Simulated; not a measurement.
**Charge state +1 of Cl_N in Si3N4 (P6_3/m)**

Wanted: the geometry of Cl_N at charge +1 in Si3N4 (P6_3/m), and the states that it brings. We take a cell of 126 host atoms with 1 N taken out and 1 Cl put in.

Main program and level: unnamed code; plane-wave PAW DFT, PBEsol; relaxation and single points of a defect supercell at fixed charge in a uniform background.

### 1. Set-up

The cell holds 126 atoms: 54 Si, 71 N and 1 Cl. Cell: a = 13.206 Å, b = 13.206 Å, c = 8.731 Å, α = 90.0°, β = 90.0°, γ = 120.0°. It derives from Si3N4 (space group P6_3/m). Nearest the centre at fractional (0.576, 0.453, 0.583): Cl83 at 0.00 Å, Si101 at 1.74 Å, Si59 at 1.74 Å, Si56 at 1.74 Å, N62 at 2.78 Å, N123 at 2.82 Å, N81 at 2.82 Å, N116 at 2.82 Å. The cell carries charge +1.

The host's dielectric constants go in as inputs: (4.29, 4.29, 4.37) for the electrons alone, (8.29, 8.29, 8.25) with the ions, from a response run on this crystal (DFPT, PBEsol) at that run's own cell.

The cell's shortest repeat is 8.7 Å.

Spin is on, and the cell's moment is fixed at 1 μB.

### 2. Relaxation, PBEsol

Each atom starts 0.05 Å or so off its site in a random direction: a symmetric start keeps its symmetry, and would miss off-centre moves and Jahn–Teller distortions. Forces are taken at one point at (¼, ¼, ¼). The cell holds 1 electron fewer than the neutral one, with a uniform background that keeps it neutral on the whole. The electron count is odd, so at least one spin is unpaired; this run locks the moment at 1 μB.

qp1_M1.relax/input.yaml reads:

```yaml
crystal:
  lattice:
    - [11.43668588, 6.60297367, 0.0]
    - [-11.43668588, 6.60297367, 0.0]
    - [0.0, 0.0, 8.73076733]
  atoms:
    - { symbol: Si, position: [0.01950046, 0.80655545, 0.25] }
    - { symbol: Si, position: [0.3528338, 0.47322211, 0.25] }
    - { symbol: Si, position: [0.68616713, 0.13988878, 0.25] }
    - { symbol: Si, position: [0.21294502, 0.01950046, 0.08333333] }
    - { symbol: Si, position: [0.54627835, 0.68616713, 0.08333333] }
    - { symbol: Si, position: [0.87961168, 0.3528338, 0.08333333] }
    - { symbol: Si, position: [0.13988878, 0.45372165, 0.08333333] }
    - { symbol: Si, position: [0.47322211, 0.12038832, 0.08333333] }
    - { symbol: Si, position: [0.80655545, 0.78705498, 0.08333333] }
    - { symbol: Si, position: [0.19344455, 0.21294502, 0.25] }
    - { symbol: Si, position: [0.52677789, 0.87961168, 0.25] }
    - { symbol: Si, position: [0.86011122, 0.54627835, 0.25] }
    - { symbol: Si, position: [0.12038832, 0.6471662, 0.25] }
    - { symbol: Si, position: [0.45372165, 0.31383287, 0.25] }
    - { symbol: Si, position: [0.78705498, 0.98049954, 0.25] }
    - { symbol: Si, position: [0.31383287, 0.86011122, 0.08333333] }
    - { symbol: Si, position: [0.6471662, 0.52677789, 0.08333333] }
    - { symbol: Si, position: [0.98049954, 0.19344455, 0.08333333] }
    - { symbol: "N", position: [0.0, 0.66666667, 0.25] }
    - { symbol: "N", position: [0.33333333, 0.33333333, 0.25] }
    - { symbol: "N", position: [0.66666667, 0.0, 0.25] }
    - { symbol: "N", position: [0.0, 0.33333333, 0.08333333] }
    - { symbol: "N", position: [0.33333333, 0.0, 0.08333333] }
    - { symbol: "N", position: [0.66666667, 0.66666667, 0.08333333] }
    - { symbol: "N", position: [0.21345843, 0.45653274, 0.25] }
    - { symbol: "N", position: [0.54679176, 0.12319941, 0.25] }
    - { symbol: "N", position: [0.8801251, 0.78986608, 0.25] }
    - { symbol: "N", position: [0.09025902, 0.8801251, 0.08333333] }
    - { symbol: "N", position: [0.42359235, 0.54679176, 0.08333333] }
    - { symbol: "N", position: [0.75692569, 0.21345843, 0.08333333] }
    - { symbol: "N", position: [0.12319941, 0.57640765, 0.08333333] }
    - { symbol: "N", position: [0.45653274, 0.24307431, 0.08333333] }
    - { symbol: "N", position: [0.78986608, 0.90974098, 0.08333333] }
    - { symbol: "N", position: [0.21013392, 0.09025902, 0.25] }
    - { symbol: "N", position: [0.54346726, 0.75692569, 0.25] }
    - { symbol: "N", position: [0.87680059, 0.42359235, 0.25] }
    - { symbol: "N", position: [0.1198749, 0.21013392, 0.08333333] }
    - { symbol: "N", position: [0.45320824, 0.87680059, 0.08333333] }
    - { symbol: "N", position: [0.78654157, 0.54346726, 0.08333333] }
    - { symbol: "N", position: [0.24307431, 0.78654157, 0.25] }
    - { symbol: "N", position: [0.57640765, 0.45320824, 0.25] }
    - { symbol: "N", position: [0.90974098, 0.1198749, 0.25] }
    - { symbol: Si, position: [0.01950046, 0.80655545, 0.58333333] }
    - { symbol: Si, position: [0.3528338, 0.47322211, 0.58333333] }
    - { symbol: Si, position: [0.68616713, 0.13988878, 0.58333333] }
    - { symbol: Si, position: [0.21294502, 0.01950046, 0.41666667] }
    - { symbol: Si, position: [0.54627835, 0.68616713, 0.41666667] }
    - { symbol: Si, position: [0.87961168, 0.3528338, 0.41666667] }
    - { symbol: Si, position: [0.13988878, 0.45372165, 0.41666667] }
    - { symbol: Si, position: [0.47322211, 0.12038832, 0.41666667] }
    - { symbol: Si, position: [0.80655545, 0.78705498, 0.41666667] }
    - { symbol: Si, position: [0.19344455, 0.21294502, 0.58333333] }
    - { symbol: Si, position: [0.52677789, 0.87961168, 0.58333333] }
    - { symbol: Si, position: [0.86011122, 0.54627835, 0.58333333] }
    - { symbol: Si, position: [0.12038832, 0.6471662, 0.58333333] }
    - { symbol: Si, position: [0.45372165, 0.31383287, 0.58333333] }
    - { symbol: Si, position: [0.78705498, 0.98049954, 0.58333333] }
    - { symbol: Si, position: [0.31383287, 0.86011122, 0.41666667] }
    - { symbol: Si, position: [0.6471662, 0.52677789, 0.41666667] }
    - { symbol: Si, position: [0.98049954, 0.19344455, 0.41666667] }
    - { symbol: "N", position: [0.0, 0.66666667, 0.58333333] }
    - { symbol: "N", position: [0.33333333, 0.33333333, 0.58333333] }
    - { symbol: "N", position: [0.66666667, 0.0, 0.58333333] }
    - { symbol: "N", position: [0.0, 0.33333333, 0.41666667] }
    - { symbol: "N", position: [0.33333333, 0.0, 0.41666667] }
    - { symbol: "N", position: [0.66666667, 0.66666667, 0.41666667] }
    - { symbol: "N", position: [0.21345843, 0.45653274, 0.58333333] }
    - { symbol: "N", position: [0.54679176, 0.12319941, 0.58333333] }
    - { symbol: "N", position: [0.8801251, 0.78986608, 0.58333333] }
    - { symbol: "N", position: [0.09025902, 0.8801251, 0.41666667] }
    - { symbol: "N", position: [0.42359235, 0.54679176, 0.41666667] }
    - { symbol: "N", position: [0.75692569, 0.21345843, 0.41666667] }
    - { symbol: "N", position: [0.12319941, 0.57640765, 0.41666667] }
    - { symbol: "N", position: [0.45653274, 0.24307431, 0.41666667] }
    - { symbol: "N", position: [0.78986608, 0.90974098, 0.41666667] }
    - { symbol: "N", position: [0.21013392, 0.09025902, 0.58333333] }
    - { symbol: "N", position: [0.54346726, 0.75692569, 0.58333333] }
    - { symbol: "N", position: [0.87680059, 0.42359235, 0.58333333] }
    - { symbol: "N", position: [0.1198749, 0.21013392, 0.41666667] }
    - { symbol: "N", position: [0.45320824, 0.87680059, 0.41666667] }
    - { symbol: "N", position: [0.78654157, 0.54346726, 0.41666667] }
    - { symbol: "N", position: [0.24307431, 0.78654157, 0.58333333] }
    - { symbol: Cl, position: [0.57640765, 0.45320824, 0.58333333] }
    - { symbol: "N", position: [0.90974098, 0.1198749, 0.58333333] }
    - { symbol: Si, position: [0.01950046, 0.80655545, 0.91666667] }
    - { symbol: Si, position: [0.3528338, 0.47322211, 0.91666667] }
    - { symbol: Si, position: [0.68616713, 0.13988878, 0.91666667] }
    - { symbol: Si, position: [0.21294502, 0.01950046, 0.75] }
    - { symbol: Si, position: [0.54627835, 0.68616713, 0.75] }
    - { symbol: Si, position: [0.87961168, 0.3528338, 0.75] }
    - { symbol: Si, position: [0.13988878, 0.45372165, 0.75] }
    - { symbol: Si, position: [0.47322211, 0.12038832, 0.75] }
    - { symbol: Si, position: [0.80655545, 0.78705498, 0.75] }
    - { symbol: Si, position: [0.19344455, 0.21294502, 0.91666667] }
    - { symbol: Si, position: [0.52677789, 0.87961168, 0.91666667] }
    - { symbol: Si, position: [0.86011122, 0.54627835, 0.91666667] }
    - { symbol: Si, position: [0.12038832, 0.6471662, 0.91666667] }
    - { symbol: Si, position: [0.45372165, 0.31383287, 0.91666667] }
    - { symbol: Si, position: [0.78705498, 0.98049954, 0.91666667] }
    - { symbol: Si, position: [0.31383287, 0.86011122, 0.75] }
    - { symbol: Si, position: [0.6471662, 0.52677789, 0.75] }
    - { symbol: Si, position: [0.98049954, 0.19344455, 0.75] }
    - { symbol: "N", position: [0.0, 0.66666667, 0.91666667] }
    - { symbol: "N", position: [0.33333333, 0.33333333, 0.91666667] }
    - { symbol: "N", position: [0.66666667, 0.0, 0.91666667] }
    - { symbol: "N", position: [0.0, 0.33333333, 0.75] }
    - { symbol: "N", position: [0.33333333, 0.0, 0.75] }
    - { symbol: "N", position: [0.66666667, 0.66666667, 0.75] }
    - { symbol: "N", position: [0.21345843, 0.45653274, 0.91666667] }
    - { symbol: "N", position: [0.54679176, 0.12319941, 0.91666667] }
    - { symbol: "N", position: [0.8801251, 0.78986608, 0.91666667] }
    - { symbol: "N", position: [0.09025902, 0.8801251, 0.75] }
    - { symbol: "N", position: [0.42359235, 0.54679176, 0.75] }
    - { symbol: "N", position: [0.75692569, 0.21345843, 0.75] }
    - { symbol: "N", position: [0.12319941, 0.57640765, 0.75] }
    - { symbol: "N", position: [0.45653274, 0.24307431, 0.75] }
    - { symbol: "N", position: [0.78986608, 0.90974098, 0.75] }
    - { symbol: "N", position: [0.21013392, 0.09025902, 0.91666667] }
    - { symbol: "N", position: [0.54346726, 0.75692569, 0.91666667] }
    - { symbol: "N", position: [0.87680059, 0.42359235, 0.91666667] }
    - { symbol: "N", position: [0.1198749, 0.21013392, 0.75] }
    - { symbol: "N", position: [0.45320824, 0.87680059, 0.75] }
    - { symbol: "N", position: [0.78654157, 0.54346726, 0.75] }
    - { symbol: "N", position: [0.24307431, 0.78654157, 0.91666667] }
    - { symbol: "N", position: [0.57640765, 0.45320824, 0.91666667] }
    - { symbol: "N", position: [0.90974098, 0.1198749, 0.91666667] }
  host:
    repeats: [1, 1, 3]
    atoms:
      - { symbol: Si, position: [0.01950046, 0.80655545, 0.75] }
      - { symbol: Si, position: [0.3528338, 0.47322211, 0.75] }
      # ... 40 more atoms of the perfect host
total_charge: 1
basis:
  ecutwfc: 420
  xc_grid: 2
hamiltonian:
  xc: pbesol
  pseudopotentials: { kind: paw, paw: { folder: soft_1 }, xc_functional: pbe }
kpoints:
  mp_grid: { grid: [1, 1, 1], shift: [0.25, 0.25, 0.25] }
magnetization:
  spin_polarized: true
  initial_magnetization: 1
  spin_locking: { lock_magnetization: hard }
scf:
  occupations: { method: fixed }
  max_iter: 60
output:
  forces: true
  charged_corrections:
    epsilon: [4.29, 4.29, 4.37]
    static_epsilon: [8.29, 8.29, 8.25]
    defect_position: [0.576408, 0.453208, 0.583333]
relax:
  f_tol: 0.02
  max_steps: 80
  random_displacement: { amplitude: 0.05, seed: 2180 }
checkpoint:
  write: "../qp1_M1.relax.run"
  compress: false
  write_wavefunctions: true
  write_every: 100000
```

Started as:

```
$ dft run input.yaml --threads 4 --pin off --max-ram 15073MiB --backend cpu --events-out ev --progress --plain --runs-dir out
```

Numbers of over 12 decimals in the logs are rounded to 6 here.

The program printed:

```text
[... repeated set-up lines and file paths are left out, and long positions are rounded to six places ...]
Engine: dft, x86_64-unknown-linux-gnu
Pseudopotentials: kind: paw
Pseudopotential: Si, paw, valence charge 4, recommended cutoff 420 eV (normal), soft_1/Si.paw
Pseudopotential: N, paw, valence charge 5, recommended cutoff 420 eV (normal), soft_1/N.paw
Pseudopotential: Cl, paw, valence charge 7, recommended cutoff 420 eV (normal), soft_1/Cl.paw
Functional definition: PBEsol
  exchange = pbesol_x
  correlation = pbesol_c
Crystal: 126 atoms, lattice volume = 1318.628 Å³
Basis set: ecut = 420 eV, 25805 PW (Γ), exchange–correlation on 180×180×120 points (8 copies of the dense FFT grid, shifted against one another)
Bands: 415, of which v1, the nominal top of the filled ones, is band 289 counted from 1 (288 counted from 0)
Symmetry: 1 space group operations
k-points: 1
Non-local potential: Si, projectors of the file, l = 0: 2, l = 1: 2, l = 2: 1
Non-local potential: N, projectors of the file, l = 0: 2, l = 1: 2, l = 2: 1
Non-local potential: Cl, projectors of the file, l = 0: 2, l = 1: 2, l = 2: 1
PAW form: soft (Blöchl's): semilocal exchange-correlation on the pseudo side does not see the compensation charge
PAW frozen core: Si, regenerated for the run's functional, and the local potential with it (the file was generated under x = pbe(κ = 0.804, μ = 0.219515), c = pbe(β = 0.066725))
PAW frozen core: N, regenerated for the run's functional, and the local potential with it (the file was generated under x = pbe(κ = 0.804, μ = 0.219515), c = pbe(β = 0.066725))
PAW frozen core: Cl, regenerated for the run's functional, and the local potential with it (the file was generated under x = pbe(κ = 0.804, μ = 0.219515), c = pbe(β = 0.066725))
PAW one-centre angular grid: Si, 110 points (default); XC on 64 Gauss nodes
PAW one-centre angular grid: N, 110 points (default); XC on 64 Gauss nodes
PAW one-centre angular grid: Cl, 110 points (default); XC on 64 Gauss nodes
Initial density: superposition of atomic densities (chi_scale 0.1, normalization cell, long waves kept (reshape's long-wave potential 0.12 eV rms))
Starting moments: Σ|m| = 1 μB on 126 of 126 sites
Initial wavefunctions: pseudopotential atomic-orbital guess
Functional: x = pbesol(κ = 0.804, μ = 0.123457), c = pbesol(β = 0.046)
SCF iter   1: F=—  HF=-61740.459989 eV  |F-HF|=—  |Δ(HF+E_count)|=         —  Δρ=7.56e-2 (↑7.49e-2 ↓7.56e-2)  dr2=3.22e2  dr2_m=6.97e-2  M=1.000 μB ∫|m|=1.011 μB  β_m=0.30  ethr=3.10e-3  ⟨swp⟩=8.0  Hψ=3304  notcnv=0  defer=246
preconditioner: auto → Resta (q_TF=auto, 2.377 Å⁻¹)  ε∞=3.5  [insulator: Δε(μ)=0.258 eV  Ē_g=15.393 eV  n_scr=282 (ndim 8)  ℏωp=24.6 eV  f_vac=0.010  ε∞_Penn≈3.5]
spin=Collinear: Resta preconditioning applied to the charge; magnetization (m = ρ↑ − ρ↓) channel mixes plain (no charge-response kernel on spin).
SCF iter   2: F=—  HF=-61662.630290 eV  |F-HF|=—  |Δ(HF+E_count)|=    7.78e1  Δρ=3.88e-2 (↑3.84e-2 ↓3.88e-2)  dr2=8.36e1  dr2_m=5.89e-2  M=1.000 μB ∫|m|=1.019 μB  β_m=0.44  ethr=3.10e-3  ⟨swp⟩=4.0  Hψ=1449  notcnv=0  defer=248
SCF iter   3: F=—  HF=-61639.503864 eV  |F-HF|=—  |Δ(HF+E_count)|=    2.31e1  Δρ=1.42e-2 (↑1.42e-2 ↓1.42e-2)  dr2=5.39e0  dr2_m=1.41e-2  M=1.000 μB ∫|m|=1.134 μB  β_m=0.71  ethr=3.10e-3  ⟨swp⟩=4.5  Hψ=2586  notcnv=0  defer=248
SCF iter   4: F=—  HF=-61638.595331 eV  |F-HF|=—  |Δ(HF+E_count)|=   9.09e-1  Δρ=1.47e-3 (↑1.47e-3 ↓1.42e-3)  dr2=1.46e-1  dr2_m=4.28e-4  M=1.000 μB ∫|m|=1.103 μB  β_m=0.74  ethr=9.34e-4  ⟨swp⟩=3.0  Hψ=1299  notcnv=0  defer=249
SCF iter   5: F=—  HF=-61638.618948 eV  |F-HF|=—  |Δ(HF+E_count)|=   2.36e-2  Δρ=6.32e-4 (↑6.25e-4 ↓6.32e-4)  dr2=2.46e-2  dr2_m=7.79e-5  M=1.000 μB ∫|m|=1.074 μB  β_m=0.84  ethr=2.53e-5  ⟨swp⟩=4.0  Hψ=1109  notcnv=0  defer=249
[...]
Magnetization: 1.0000 μB (289.0000 up, 288.0000 down)
Absolute magnetization: 1.0472 μB (∫|ρ↑−ρ↓|, with the PAW one-centre terms)
Spin contamination: 0.0023 ħ² per cell (⟨S²⟩ above its minimum at these occupations)
Per-site moments (μB) at R_I (Å): [(0.000200789, 0.714476), (5.887780777187308e-5, 0.714139), (4.692020574892991e-6, 0.714480), [... 123 left out ...]
Free energy (F): -61650.462807 eV
Harris-Foulkes:  -61650.462807 eV  (|F-HF|=4.94e-9)
Internal energy: -61650.462807 eV  (E = F + TS)
E sigma→0 (E₀):  -61650.462807 eV
Fermi energy:    9.699099 (↑ 9.699099, ↓ 8.020610) eV
--- Per-component energies (eV) ---
  E_band       = 533.148473
  E_kinetic    = 11965.231277
  E_local      = -18080.062940  (includes V_loc(G=0)·N_el)
  E_nonlocal   = 3666.725698
  E_hartree    = 6362.011739
  E_xc         = -7414.078950
  E_vxc        = -8163.343690  (∫ρ·V_xc dr)
  E_paw        = -36311.954366  (= ΣΔE_a)
  E_vpaw       = -1579.487785  (= ΣTr[D̂ρ^β])
  E_aug_tail   = 0.063723  (compensation charges beyond the density's cutoff)
  E_ewald      = -21842.176714
  E_core_change = 3.777726  (= ΣΔE_core)
  E_smearing   = -0.000000  (= −TS)
  E_closure    = -0.000000  (closes the sum)
  E_deformation_potential = 16.361554  (in the stress; not in F)
  Σ components = -61650.462807   (vs F -61650.462807, Δ=0.00e0)
--- Forces (eV/Å), atoms counted from 1 ---
  atom   1  Si    -0.00321048    -0.00282693    -0.00047838
  atom   2  Si     0.00023013     0.00297729     0.00169110
  [... 53 atoms left out ...]
  atom  56  Si    -0.00414164    -0.00470972     0.00256719
  [... 2 atoms left out ...]
  atom  59  Si    -0.00221216    -0.00480756     0.00249401
  [... 2 atoms left out ...]
  atom  62  N     -0.00085135    -0.00310307     0.00130510
  [... 11 atoms left out ...]
  atom  74  N      0.00197478     0.00365751    -0.00106806
  [... 6 atoms left out ...]
  atom  81  N      0.00113914    -0.00029514    -0.00025756
  [... 1 atom left out ...]
  atom  83  Cl     0.00011730    -0.00415655    -0.00017944
  [... 17 atoms left out ...]
  atom 101  Si    -0.00237717     0.00367517     0.00062571
  [... 6 atoms left out ...]
  atom 108  N      0.00238549    -0.00459010    -0.00081460
  [... 7 atoms left out ...]
  atom 116  N      0.00529888     0.00491958     0.00375055
  [... 6 atoms left out ...]
  atom 123  N     -0.00198432    -0.00183568     0.00058200
  [... 3 atoms left out ...]
  max |Σ_I F_I| component: 5.30e-5 eV/Å
--- Charged-cell corrections in eV (Makov–Payne, q = +1.000 e, ε = [8.290, 8.290, 8.250]) ---
  F (periodic)     = -61650.462807  (uncorrected; the corrections below are reported, never added to it)
  E_corr1          = +0.218289  (monopole, q²α_M/2ε̄L, of the cell on which ε is isotropic)
  F Makov-Payne    = -61650.244518  (F + E_corr1; no measured alignment; for a localised charge, not one spread in a band: unchecked)
  no potential alignment in this run, which stands beside a crystal: run the host's input off dft write-host-input, and read the two finished runs by dft place-levels (neither reads a slab, a wire or a sheet, whose cell leaves a vacuum)
--- Band table (eV) ---
  k-point 0 ↑: bands = ["-10.0046", "-9.6261", "-9.5578", "-9.2772", [... 407 left out ...] "17.1939", "17.2212", "17.2307", "17.2768"]
  k-point 0 ↓: bands = ["-10.0013", "-9.6140", "-9.5559", "-9.2727", [... 407 left out ...] "17.2053", "17.2314", "17.2378", "17.2829"]
--- Relaxed structure (22 steps of the walk, 22 accepted, 0 SCFs on fresh bases) ---
  F+E_penalty+E_count = -61650.46280737 eV   max|allowed force component| = 6.420e-3 eV/Å
  atoms:
    - { symbol: Si, position: [0.020643, 0.809546, 0.250209] }
    - { symbol: Si, position: [0.352707, 0.473078, 0.250149] }
    [... 53 atoms left out ...]
    - { symbol: Si, position: [0.387328, 0.243944, 0.583491] }
    [... 2 atoms left out ...]
    - { symbol: Si, position: [0.654385, 0.533448, 0.417992] }
    [... 2 atoms left out ...]
    - { symbol: N, position: [0.327095, 0.330922, 0.583464] }
    [... 11 atoms left out ...]
    - { symbol: N, position: [0.435855, 0.224000, 0.408696] }
    [... 6 atoms left out ...]
    - { symbol: N, position: [0.795689, 0.556889, 0.415475] }
    [... 1 atom left out ...]
    - { symbol: Cl, position: [0.611563, 0.376061, 0.583872] }
    [... 17 atoms left out ...]
    - { symbol: Si, position: [0.654370, 0.533283, 0.748925] }
    [... 6 atoms left out ...]
    - { symbol: N, position: [0.667997, 0.670518, 0.753734] }
    [... 7 atoms left out ...]
    - { symbol: N, position: [0.435666, 0.223878, 0.758369] }
    [... 6 atoms left out ...]
    - { symbol: N, position: [0.795771, 0.556985, 0.751541] }
    [... 3 atoms left out ...]
[key lines of the parts left out:]
SCF converged after 6 iterations
```

It took 10 min on 4 threads of Intel Xeon Platinum 8124M at 3.00GHz (Skylake/Cascade Lake), shared host; peak memory 5.6 GiB; 40 min of CPU time.

Step by step:

```csv
step,energy less that of the first step (eV),largest force component (eV/Å)
1,0.0000,16.0124
2,-6.9479,6.8071
3,-10.3393,2.2876
4,-10.8138,1.2783
5,-11.2275,0.8265
6,-11.3925,0.5619
7,-11.4546,0.2960
8,-11.4668,0.1463
9,-11.4710,0.1007
10,-11.4737,0.0285
11,-11.4741,0.0189
12,-11.4747,0.0157
13,-11.4960,0.2775
14,-11.5897,0.5141
15,-11.7058,0.3792
16,-11.7865,0.4488
17,-11.7910,0.5849
18,-11.8219,0.1427
19,-11.8240,0.1167
20,-11.8251,0.0434
21,-11.8259,0.0215
22,-11.8262,0.0064
```

The atoms that moved most (Å, from the sites as typed, ahead of the random displacement, the mean shift of all atoms taken out):

```csv
atom,dx,dy,dz,length
Cl83,1.283,-0.273,0.003,1.312
Si56,0.039,-0.896,0.000,0.897
N116,-0.020,-0.260,0.072,0.271
N74,-0.019,-0.258,-0.071,0.269
N76,0.050,0.251,0.000,0.256
N123,-0.050,0.154,0.012,0.163
N81,-0.050,0.153,-0.012,0.161
Si52,-0.154,-0.040,0.000,0.159
```

The largest force component ends at 0.0064 eV/Å, within the tolerance of 0.02 eV/Å. The energy fell by 11.83 eV, counted from the randomly displaced start.

Neighbours of Cl83 at the end:

```csv
atom,distance (Å)
Si101,2.352
Si59,2.358
Si56,2.578
N116,2.662
N74,2.664
N123,2.821
N81,2.823
Si54,2.972
```

Among the bonds that opened: Si56–Cl83 1.74 to 2.58 Å.

Among the atoms that came to bonding distance: Si56–Si52 2.53 Å (from 3.00); Si56–N76 1.95 Å (from 3.09).

(Continued in part 2 of 2.)

[Logs are printed without paths, hosts, clocks, repeated set-up lines and the standing remarks that a program may print on its own settings, such as how far it seeks lower states.]

[Hosts, paths, dates, database ids (printed as entryN), source tags and the programs' standing remarks are cut or masked in the printed files.]

[A defect's name tells the site on which it was built; relaxed atoms can leave that site.]

[For some hosts the program warned that the k-mesh of the response run may be too coarse for force constants and the static dielectric constant; such warnings are not shown here.]
